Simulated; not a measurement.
Rows from a G0W0 calculation on Te (P3_121) (G0W0 on PBE, plane waves, PAW; PAW set soft_1; 6×6×4 mesh, 425 empty bands, screening to 150 eV, PAW set soft_1 files), in eV. Spin-orbit coupling is left out.

```tsv
row	k	band	start	Σx	Σc at the solution	Vxc
A	(0.333, 0.333, -0.500)	c1	8.892	-10.943	-3.076	-13.905
B	(0.333, 0.333, -0.500)	v1	8.709	-15.321	0.449	-14.540
C	(0.333, 0.333, -0.500)	c2	10.169	-10.443	-3.545	-13.882
```

Question: Work out each quasiparticle level and how far it moved.

The quasiparticle equation reads E = start + Σx + Σc(E) − Vxc.

```tsv
row	E (eV)	shift (eV)
A	8.778	−0.114
B	8.376	−0.332
C	10.064	−0.105
```

Limits: not at the basis limit; model gap, bands may invert with spin-orbit coupling; screening runs away on this mesh; no spin-orbit coupling; coarse k mesh.

Cost of the run (G0W0, PBE, Te, 3 atoms, k-mesh 6×6×4, cutoff 420 eV, 425 empty bands, screening cutoff 150 eV, contour deformation): 82 s of wall time on 1 × NVIDIA H100 80GB HBM3 (shared by up to 6 runs) with 2 threads of AMD EPYC 7R13 (Zen 3), shared host.

[Paths, hosts, dates, memory and timing lines, banners, echoed tables and standing remarks are left out of the program output.]

[Logs are printed without paths, hosts, clocks, repeated set-up lines and the standing remarks that a program may print on its own settings, such as how far it seeks lower states.]

[Runs of the session that timed out or met a known fault of the program may be left out.]

[Cells called generated may have been cut or substituted from an entry of the Crystallography Open Database or the Materials Project.]

[Hosts, paths, dates, database ids (printed as entryN), source tags and the programs' standing remarks are cut or masked in the printed files.]
